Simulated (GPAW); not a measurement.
Computed results, one entry a study.

```cif
data_bani2p4
_symmetry_space_group_name_H-M 'I4/mmm'
_symmetry_Int_Tables_number 139
_cell_length_a 6.5314
_cell_length_b 6.5314
_cell_length_c 5.7649
_cell_angle_alpha 90.000
_cell_angle_beta 90.000
_cell_angle_gamma 90.000
_cell_volume 245.92
loop_
_atom_site_label
_atom_site_type_symbol
_atom_site_symmetry_multiplicity
_atom_site_Wyckoff_symbol
_atom_site_fract_x
_atom_site_fract_y
_atom_site_fract_z
_atom_site_occupancy
Ba1 Ba 2 a 0.00000 0.00000 0.00000 1
Ni1 Ni 4 d 0.00000 0.50000 0.25000 1
P1 P 8 j 0.50000 0.25715 0.00000 1
_calc_subject 'Core-hole calculation of the Ni K edge in BaNi2P4 (I4/mmm)'
_calc_method 'X-ray absorption from dipole matrix elements to empty bands, plane-wave PAW LDA (and 1 further level or step)'
_calc_program 'GPAW 26.7.0'
_calc_settings_of_one_run 'absorber element Ni, edge K, core hole XCH, cutoff 430 eV, 6×6×6 k-mesh, smearing width 0.1 eV, collinear spin, charge keyword -1 e, hole distance 5.444 Å, k mesh spectrum 6×6×6, empty bands 86, core width tabulated 1.44 eV, starting moments 0 2 2 0 0 0 0 μB'
_calc_cost '4 runs, 4.5 min in all on 4 MPI ranks of Intel Xeon Platinum 8488C (Sapphire Rapids), shared host (the runs of this entry)'
_calc_notes 'The holes are only 5.4 Å apart, so the shape is probably not converged with cell size; no larger cell was run here. The structure is a computed Materials Project entry and may be a hypothetical form.'
_calc_absorber_and_edge 'Ni K, atom 2 of the ground-state input (counted from 1)'
_calc_surroundings '4 P at 2.21 Å (distorted tetrahedral, site symmetry -4m2)'
_calc_highest_intensity_below_24_ev '10.9 eV above the zero, height 1.28'
_calc_photon_energy_of_the_zero_spin_polarised_hole_raw '8312.2 eV (LDA puts this hole about 18 eV below PBE, itself good to a few eV)'
```

[Logs are printed without paths, hosts, clocks, repeated set-up lines and the standing remarks that a program may print on its own settings, such as how far it seeks lower states.]

[Hosts, paths, dates, database ids (printed as entryN), source tags and the programs' standing remarks are cut or masked in the printed files.]

[Lists of maxima count a maximum above −3 eV only where it reaches 4 % of the highest in the window and stands out from its surroundings by 2 % of it (1.5 % where it reaches 55 %); shoulders and weaker maxima are passed over, and of the rest the first, up to two pre-edge ones and the few strongest are named.]
